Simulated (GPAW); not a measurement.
Consider RbCl (Pm-3m).

```xyz
2
Lattice="3.7400 0.0000 0.0000 0.0000 3.7400 0.0000 0.0000 0.0000 3.7400" Properties=species:S:1:pos:R:3 pbc="T T T"
Rb    0.0000    0.0000    0.0000
Cl    1.8700    1.8700    1.8700
```

Absorber: atom 2, with 8 Rb at 3.24 Å (cubic, site symmetry m-3m). Method: GPAW, LDA, full core hole (charged cell), 8-atom cell with 6.5 Å between holes, 4×4×4 k points, dipole transitions, Gaussian full width 0.9 eV up to 4 eV, rising linearly to 3.5 eV at 25 eV.

Where do the maxima of the Cl K edge fall?

Main maxima up to 24 eV above the zero (height): 3.1 eV (1.71), 4.8 eV (2.13), 9.6 eV (0.70) and 18.4 eV (1.40). A K edge sees empty p states on the absorber. The total-energy difference plus the lowest empty eigenvalue puts the zero at 2826.92 eV. One term is added: -17.80 eV, since the hole is spin-paired here and a spin-polarised one costs that much less in the free atom (computed apart). The photon energy is then 2809.12 eV. The functional and the charged cell's background leave an error in such absolute values: in the free atom LDA prices this hole 9.7 eV below PBE (computed apart), and PBE is itself good to a few eV.

The Cl K spectrum (energy from the lowest empty level; intensity scaled to a mean of 1 over the first 20 eV):

```csv
E (eV),intensity
-2.0,0.00
-1.5,0.00
-1.0,0.00
-0.5,0.00
0.0,0.01
0.5,0.08
1.0,0.21
1.5,0.65
2.0,1.26
2.5,1.50
3.0,1.71
3.5,1.52
4.0,1.72
4.5,2.05
5.0,2.11
5.5,1.94
6.0,1.62
6.5,1.06
7.0,0.64
7.5,0.41
8.0,0.35
8.5,0.46
9.0,0.61
9.5,0.69
10.0,0.67
10.5,0.55
11.0,0.46
11.5,0.48
12.0,0.60
12.5,0.73
13.0,0.83
13.5,0.88
14.0,0.90
14.5,0.92
15.0,0.94
15.5,0.96
16.0,0.98
16.5,1.04
17.0,1.15
17.5,1.27
18.0,1.37
18.5,1.40
19.0,1.35
19.5,1.25
20.0,1.13
20.5,1.02
21.0,0.94
21.5,0.87
22.0,0.82
22.5,0.81
23.0,0.84
23.5,0.91
24.0,0.99
24.5,1.07
25.0,1.13
25.5,1.16
26.0,1.15
26.5,1.13
27.0,1.08
27.5,1.02
28.0,0.95
```

The mesh is coarse (0.30 Å⁻¹ between points), so small maxima may be mesh ripples. Lifetime broadening is put in by hand, and intensities beyond about 20 eV depend on it and on the partial waves. The structure is a published determination, not relaxed.

Wall times of the underlying runs (GPAW, LDA, RbCl, cutoff 430 eV), all on 2 MPI ranks of Arm Neoverse V1, shared host:

| run | atoms | k-mesh | spectrum's k-mesh | empty bands | core hole | wall time |
| --- | --- | --- | --- | --- | --- | --- |
| SCF | 2 | 7×7×7 | – | – | – | 4.5 s |
| core-level spectrum | 8 | 4×4×4 | 4×4×4 | 127 | FCH | 2.2 min |

[Banner, clock and machine lines of the logs are left out without a mark of their own.]

[Logs are printed without paths, hosts, clocks, repeated set-up lines and the standing remarks that a program may print on its own settings, such as how far it seeks lower states.]

[Hosts, paths, dates, database ids (printed as entryN), source tags and the programs' standing remarks are cut or masked in the printed files.]

[Lists of maxima count a maximum above −3 eV only where it reaches 4 % of the highest in the window and stands out from its surroundings by 2 % of it (1.5 % where it reaches 55 %); shoulders and weaker maxima are passed over, and of the rest the first, up to two pre-edge ones and the few strongest are named.]
